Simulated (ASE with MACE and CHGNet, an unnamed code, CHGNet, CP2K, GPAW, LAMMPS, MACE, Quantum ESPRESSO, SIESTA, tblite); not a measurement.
# Machine-learned potentials on glassy 85GeO2-15Li2O (mol %) (78 atoms): settings against a plane-wave reference

How do the settings of machine-learned potentials change the result for glassy 85GeO2-15Li2O (mol %) (78 atoms)? A plane-wave run serves as the yardstick.

Main program and level: ASE with MACE and CHGNet; the method is named at each step.

**1. Starting point**

The cell holds 78 atoms: 22 Ge, 8 Li and 48 O. Its edges and angles: a = 10.316 Å, b = 10.316 Å, c = 10.316 Å, α = 90.0°, β = 90.0°, γ = 90.0°. 78 atoms (22 Ge, 8 Li, 48 O) placed at random at 3.6 g/cm³, melted at 4000 K for 10 ps at fixed volume with the Morse and Coulomb pair potential with partial charges (Pedone, Malavasi, Menziani, Cormack and Segre, J. Phys. Chem. B 110, 11780 (2006)). Quenched from 4000 K to 300 K at 10 K/ps and fixed volume, held 10 ps at zero pressure.

The yardstick, on the same geometry:

```
method                                           : Kohn-Sham DFT, PBE, SSSP efficiency 1.3.0 pseudopotentials, plane waves (Quantum ESPRESSO 7.5); sssp-pbe-1.3.0-efficiency, cutoffs 60/480 Ry, Γ point
r.m.s. force component                           : 1.172 eV/Å
longest force                                    : 4.79 eV/Å
pressure                                         : 6.418 GPa
gap (highest filled to lowest empty level) : 1.029 eV
time                                             : 2.1 min on 4 MPI ranks of Arm Neoverse V2, shared host
CPU time                                         : 8.5 min
```

**2. MACE MP-0b3 medium potential**

Method: machine-learned interatomic potential MACE MP-0b3 medium, trained on PBE(+U) plane-wave data.

Contents of run.py:

```python
import numpy as np
from ase.io import read
import mlip  # loads the published weights by name

atoms = read("structure.xyz")
atoms.calc = mlip.calc("mace-mp-0b3-medium")
energy = atoms.get_potential_energy()
forces = atoms.get_forces()
print(f"energy {energy:.6f} eV")
print("forces (eV/A)")
for i, (a, f) in enumerate(zip(atoms, forces)):
    print(f"{i:4d} {a.symbol:2s} {f[0]:10.5f} {f[1]:10.5f} {f[2]:10.5f}")
stress = -atoms.get_stress(voigt=False) * 160.21766
print("stress (GPa, compression positive)")
for row in stress:
    print(" ".join(f"{x:10.4f}" for x in row))
```

Contents of structure.xyz:

```xyz
78
Lattice="10.31597 0.00000 0.00000 0.00000 10.31597 0.00000 0.00000 0.00000 10.31597" Properties=species:S:1:pos:R:3 pbc="T T T"
Ge 6.11985 7.14701 4.75515
Ge 9.15934 5.67275 4.16105
Ge 5.67007 7.94588 8.03067
Ge 2.05473 6.58066 4.61320
Ge 2.02637 1.77517 3.56664
Ge 0.33578 6.32678 9.59674
Ge 5.91611 10.29513 5.08505
Ge 2.46830 5.14808 1.57731
Ge 4.92619 3.07168 4.40347
Ge 2.65719 9.71909 5.82574
Ge 9.10776 0.00279 5.64737
Ge 9.95295 3.14524 6.45708
Ge 5.99337 0.93040 9.21474
Ge 2.45448 9.57962 1.53708
Ge 5.55257 5.28467 2.08290
Ge 9.22433 1.94435 9.37381
Ge 9.39940 2.84009 2.31263
Ge 9.57343 8.73907 2.65079
Ge 7.41615 5.58806 9.59530
Ge 0.94113 9.59251 8.75774
Ge 5.33418 3.81959 7.62649
Ge 2.25383 4.72482 7.16506
Li 3.57386 9.29820 8.91939
Li 8.51274 8.46601 9.85206
Li 3.56190 2.02688 0.97775
Li 6.07394 1.98675 2.12602
Li 3.69745 7.09223 0.19074
Li 9.65472 7.47836 6.11036
Li 5.53049 8.91320 2.14748
Li 7.38170 0.46597 1.19480
O 4.12257 5.48799 1.16962
O 5.47613 6.21279 3.54921
O 9.14614 4.42411 2.91839
O 1.30095 3.45523 6.65019
O 6.01927 8.87122 4.06810
O 5.64500 1.44712 4.26669
O 2.50946 8.15931 4.97106
O 3.83630 8.53028 1.60052
O 2.69783 0.79123 2.29355
O 9.56352 2.80708 0.55170
O 2.16604 9.69185 7.43843
O 1.11928 5.58238 8.20182
O 5.72165 7.54324 6.36660
O 6.57365 4.59453 8.47519
O 6.72220 5.46726 0.84147
O 5.48510 3.72489 2.94026
O 5.46798 2.17007 8.09659
O 2.36917 3.48061 1.45259
O 4.39285 10.11017 5.90094
O 8.51841 9.15429 1.29383
O 5.66285 9.64378 8.56989
O 9.66844 1.59021 5.86143
O 4.26390 7.40357 8.74825
O 2.39496 5.77375 3.19135
O 0.98920 8.94663 2.24506
O 10.21652 0.53674 9.13881
[... 18 atom lines left out ...]
O 3.69662 4.19932 7.90317
O 2.73889 5.74331 5.92044
O 0.24201 8.03284 9.23568
O 7.70737 1.23606 9.47811
```

On the command line:

```sh
> OMP_NUM_THREADS=1 python run.py > output.txt
```

Log:

```text
energy -473.515621 eV
forces (eV/A)
   0 Ge    2.72463    2.46374    0.93283
   1 Ge    0.49577   -0.23230    0.26810
   2 Ge    0.01596   -0.47761    0.59874
   3 Ge   -0.70862   -0.11995    0.14063
   4 Ge   -0.09367   -0.17767    0.23458
   5 Ge    3.67768   -0.41223   -1.47812
   6 Ge   -1.35073   -0.76454    0.30185
   7 Ge   -0.59239   -2.31596    1.80481
   8 Ge   -0.78085   -1.64253    1.55669
   9 Ge    1.74864   -1.22993   -2.33530
  10 Ge    0.02683   -0.36848   -0.13401
  11 Ge   -0.51717    0.20748    0.34242
  12 Ge    0.11094    1.09230   -1.07245
  13 Ge   -0.37171   -2.08177    0.85074
  14 Ge   -0.04035   -0.60029    0.77356
  15 Ge    1.74707    1.02363    0.95322
  16 Ge    0.51939    0.98594   -0.67835
  17 Ge   -0.01963   -0.76925   -1.78182
  18 Ge   -1.29699    2.24051   -1.42746
  19 Ge    0.07156   -0.74091   -0.48169
  20 Ge   -0.74162   -1.25092   -1.25618
  21 Ge   -0.48004    1.30100    1.19500
  22 Li    0.38344   -0.26760   -0.04014
  23 Li    0.05762   -0.03812   -0.04617
[...]
70 O    -1.24693    1.64354   -0.58395
  71 O     0.56400    0.32377    1.64061
  72 O    -0.17892   -0.02861   -1.16784
  73 O    -0.60186    0.70376    0.23050
  74 O    -0.07188    0.00445    1.64592
  75 O     1.98302   -0.00484    0.00453
  76 O    -1.03299    0.36431   -0.08754
  77 O    -1.92678   -1.62643    0.67190
stress (GPa, compression positive)
    7.2610     0.9390    -0.5974
    0.9390     5.9157    -0.4504
   -0.5974    -0.4504     5.9465
```

Hardware: 1 thread of Arm Neoverse V2, shared host.

Banners, paths, timers and routine set-up lines are dropped from the logs unmarked, and long logs keep their key lines alone; longer cuts are marked.

Compared with the plane-wave run:

* r.m.s. force component: 1.077 eV/Å
* r.m.s. difference of force components: 161.5 meV/Å
* longest difference of force vectors: 650.2 meV/Å
* force difference over r.m.s. force: 13.78 %
* slope of forces against the reference's: 0.9126
* correlation of force components: 0.9932
* pressure: 6.374 GPa
* pressure difference: -0.0439 GPa

Length of the force difference by element (eV/Å):

```csv
element,atoms,mean,most
Ge,22,0.34,0.65
Li,8,0.17,0.32
O,48,0.22,0.46
```

The surroundings of O70, which bears the longest force, nearest first, numbered as they follow in the input and with coordinates relative to it.

| atom | x | y | z | distance (Å) | bonds | Fx | Fy | Fz (eV/Å) |
| --- | --- | --- | --- | --- | --- | --- | --- | --- |
| O70 | 0.00 | 0.00 | 0.00 | 0.00 | 3 | -3.93 | -2.48 | 0.22 |
| Ge17 | 1.30 | 0.99 | -0.11 | 1.63 | 4 | 0.52 | 0.99 | -0.68 |
| Li30 | -0.72 | -1.38 | -1.22 | 1.98 | 4 | 1.45 | 0.02 | 0.04 |
| Li26 | -2.03 | 0.14 | -0.29 | 2.05 | 4 | 0.61 | 0.42 | 0.38 |
| O40 | 1.46 | 0.96 | -1.87 | 2.56 | 2 | 0.77 | 0.46 | -1.55 |
| O67 | 2.66 | 0.39 | 0.71 | 2.78 | 2 | 1.24 | -0.54 | 1.26 |
| O33 | 1.04 | 2.57 | 0.50 | 2.82 | 2 | -0.37 | 1.37 | -0.66 |
| O36 | -2.46 | -0.40 | 1.85 | 3.10 | 3 | 0.17 | 1.43 | -2.05 |
| O50 | 0.42 | -3.01 | -1.13 | 3.24 | 3 | -0.41 | 0.29 | 0.09 |
| O46 | -2.62 | 1.87 | 0.52 | 3.26 | 3 | 1.08 | 0.00 | -2.41 |
| O65 | 1.18 | -2.57 | 1.66 | 3.28 | 2 | -0.25 | 0.93 | 0.83 |
| O78 | -0.40 | -0.61 | -3.26 | 3.34 | 3 | -1.93 | -1.63 | 0.67 |

Atoms are counted from 1 here, from 0 in the log.

Forces lie 14 % from the reference's.

**3. MACE MPA-0 medium potential**

Method: machine-learned interatomic potential MACE MPA-0 medium, trained on PBE(+U) plane-wave data.

run.py: that of step 2 with these lines changed.

```diff
@@ -5,3 +5,3 @@
 atoms = read("structure.xyz")
-atoms.calc = mlip.calc("mace-mp-0b3-medium")
+atoms.calc = mlip.calc("mace-mpa-0-medium")
 energy = atoms.get_potential_energy()
```

structure.xyz is that of step 2.

Log:

```text
energy -472.972103 eV
forces (eV/A)
   0 Ge    2.75281    2.47100    1.03195
   1 Ge    0.60870   -0.12983    0.27736
   2 Ge    0.07592   -0.43122    0.47874
   3 Ge   -0.78150    0.06205   -0.05310
   4 Ge   -0.15567   -0.11724    0.25836
   5 Ge    3.73594   -0.36642   -1.43150
   6 Ge   -1.26862   -0.85802    0.36135
   7 Ge   -0.64425   -2.31779    1.87606
   8 Ge   -0.78592   -1.73137    1.50207
   9 Ge    1.76550   -1.36295   -2.38683
  10 Ge    0.07039   -0.57692   -0.23078
  11 Ge   -0.68500    0.22735    0.24981
  12 Ge    0.09108    1.07258   -0.95034
  13 Ge   -0.54508   -2.14336    0.90034
  14 Ge   -0.00886   -0.64812    0.97609
  15 Ge    1.85378    0.96675    1.00607
  16 Ge    0.43719    0.73088   -0.63448
  17 Ge    0.01603   -0.82961   -1.83998
  18 Ge   -1.26597    2.26127   -1.39495
  19 Ge   -0.07986   -0.79348   -0.69016
  20 Ge   -0.64373   -1.26271   -1.28630
  21 Ge   -0.60933    1.41023    1.26582
  22 Li    0.34982   -0.18351   -0.09082
  23 Li    0.11865    0.03070   -0.02535
[...]
70 O    -1.25107    1.58284   -0.52844
  71 O     0.43934    0.31891    1.66424
  72 O    -0.26797    0.03507   -1.34363
  73 O    -0.55499    0.70903    0.32487
  74 O    -0.11708    0.00747    1.62257
  75 O     2.08756   -0.18805    0.11338
  76 O    -0.95758    0.39368   -0.05859
  77 O    -1.96367   -1.63516    0.64715
stress (GPa, compression positive)
    7.6898     1.0126    -0.6575
    1.0126     6.4201    -0.4884
   -0.6575    -0.4884     6.2189
```

Numbers from this run, and their distance from the reference:

| Quantity | Value |
| --- | --- |
| r.m.s. force component | 1.095 eV/Å |
| r.m.s. difference of force components | 130.3 meV/Å |
| longest difference of force vectors | 587.2 meV/Å |
| force difference over r.m.s. force | 11.12 % |
| slope of forces against the reference's | 0.9303 |
| correlation of force components | 0.9957 |
| pressure | 6.776 GPa |
| pressure difference | 0.358 GPa |

Against the first run (14 %), the force difference from the reference is 11 %.

**4. CHGNet r2SCAN potential**

Method: machine-learned interatomic potential CHGNet r2SCAN, trained on r2SCAN plane-wave data.

run.py: that of step 3 with these lines changed.

```diff
@@ -5,3 +5,3 @@
 atoms = read("structure.xyz")
-atoms.calc = mlip.calc("mace-mpa-0-medium")
+atoms.calc = mlip.calc("chgnet-r2scan")
 energy = atoms.get_potential_energy()
```

structure.xyz is that of step 3.

Log:

```text
CHGNet vr2scan initialized with 412,525 parameters
CHGNet will run on cpu
energy -748.067444 eV
forces (eV/A)
   0 Ge    2.17684    1.95028    0.69392
   1 Ge    0.40078   -0.01947    0.28700
   2 Ge    0.28876    0.04650    0.34342
   3 Ge   -0.54245    0.17831   -0.04772
   4 Ge   -0.14872   -0.01802   -0.04639
   5 Ge    2.76224   -0.04416   -1.06796
   6 Ge   -0.86620   -0.69118    0.14238
   7 Ge   -0.39415   -1.69979    1.18882
   8 Ge   -0.58088   -1.25591    0.98714
   9 Ge    1.34782   -1.09522   -1.69413
  10 Ge   -0.04835   -0.54710    0.01743
  11 Ge   -0.49377    0.18379    0.08757
  12 Ge   -0.02022    0.47927   -0.56049
  13 Ge   -0.30390   -1.56302    0.53724
  14 Ge    0.06202   -0.41153    0.72679
  15 Ge    1.28704    0.78230    1.01927
  16 Ge    0.68785    0.73116   -0.60324
  17 Ge   -0.14476   -0.74341   -1.46283
  18 Ge   -1.15017    1.62263   -0.97722
  19 Ge   -0.09119   -0.69147   -0.53359
  20 Ge   -0.49176   -0.97308   -0.99415
  21 Ge   -0.46961    0.92357    0.98590
  22 Li    0.19392   -0.19530   -0.07300
  23 Li    0.08422    0.02916    0.01646
[...]
70 O    -0.87853    1.35941   -0.56825
  71 O     0.53621    0.26574    1.01462
  72 O    -0.08203    0.06354   -0.82387
  73 O    -0.33912    0.33786    0.11267
  74 O     0.10012   -0.01403    1.10403
  75 O     1.46156   -0.07229    0.16766
  76 O    -0.52274    0.45136   -0.05737
  77 O    -1.50742   -1.05620    0.35542
stress (GPa, compression positive)
    3.4807     0.8684    -0.3490
    0.8684     2.1390    -0.3331
   -0.3490    -0.3331     2.2203
```

Numbers from this run, and their distance from the reference:

```
r.m.s. force component                  : 0.8008 eV/Å
r.m.s. difference of force components   : 412.3 meV/Å
longest difference of force vectors     : 1381 meV/Å
force difference over r.m.s. force      : 35.18 %
slope of forces against the reference's : 0.6716
correlation of force components         : 0.9828
pressure                                : 2.613 GPa
pressure difference                     : -3.805 GPa
```

Against the first run (14 %), the force difference from the reference is 35 %; this potential was trained at another functional than the reference's, which explains only part of so large a difference.

**5. The ladder**

Differences are against the plane-wave reference, forces as r.m.s. over components; share is that over the reference's r.m.s. force, slope the least-squares factor from reference forces to these. Total energies of different programs have different zeros and aren't compared.

```
                         run  Δ force, r.m.s. (meV/Å)  share (%)  slope  Δ pressure (GPa)  cores  CPU time  memory (GiB)
                   reference                        -          -      -                 -      4   8.5 min           3.5
MACE MP-0b3 medium potential                      162       13.8  0.913           -0.0439      1         -             -
 MACE MPA-0 medium potential                      130       11.1  0.930             0.358      1         -             -
     CHGNet r2SCAN potential                      412       35.2  0.672             -3.81      1         -             -
```

CPU time is summed over cores on a shared host, where runs went side by side, so it is rough. Memory under MPI is the largest rank's times the ranks.

**6. Results**

| Quantity | Value |
| --- | --- |
| nearest in forces | MACE MPA-0 medium potential, 11 % |

What this shows: Machine-learned potentials differ by 11 % (MACE MPA-0 medium potential) to 35 % (CHGNet r2SCAN potential); they were trained on other programs' data, some at another functional. The reference's pressure holds the uncorrected Pulay stress of its 60 Ry basis, so small pressure differences, and their order, may be the reference's own error. Machine-learned potentials mimic data converged in k, so the reference's own k-point error enters their differences. The quench rate of 10 K/ps is many orders above laboratory rates, so the cell is likely richer in defects and strain than a real sample. The network of bonds at the start is that of the classical potential that made the cell, and needn't be the one that DFT or experiment would give. The electronic-structure runs sample only Γ, in a cell whose shortest periodic width is 10 Å.

[Also dropped from logs without a mark: logging warnings of Python, and SIESTA's first energy breakdown and zero terms.]

[Logs are printed without paths, hosts, clocks, repeated set-up lines and the standing remarks that a program may print on its own settings, such as how far it seeks lower states.]

[Hosts, paths, dates, database ids (printed as entryN), source tags and the programs' standing remarks are cut or masked in the printed files.]
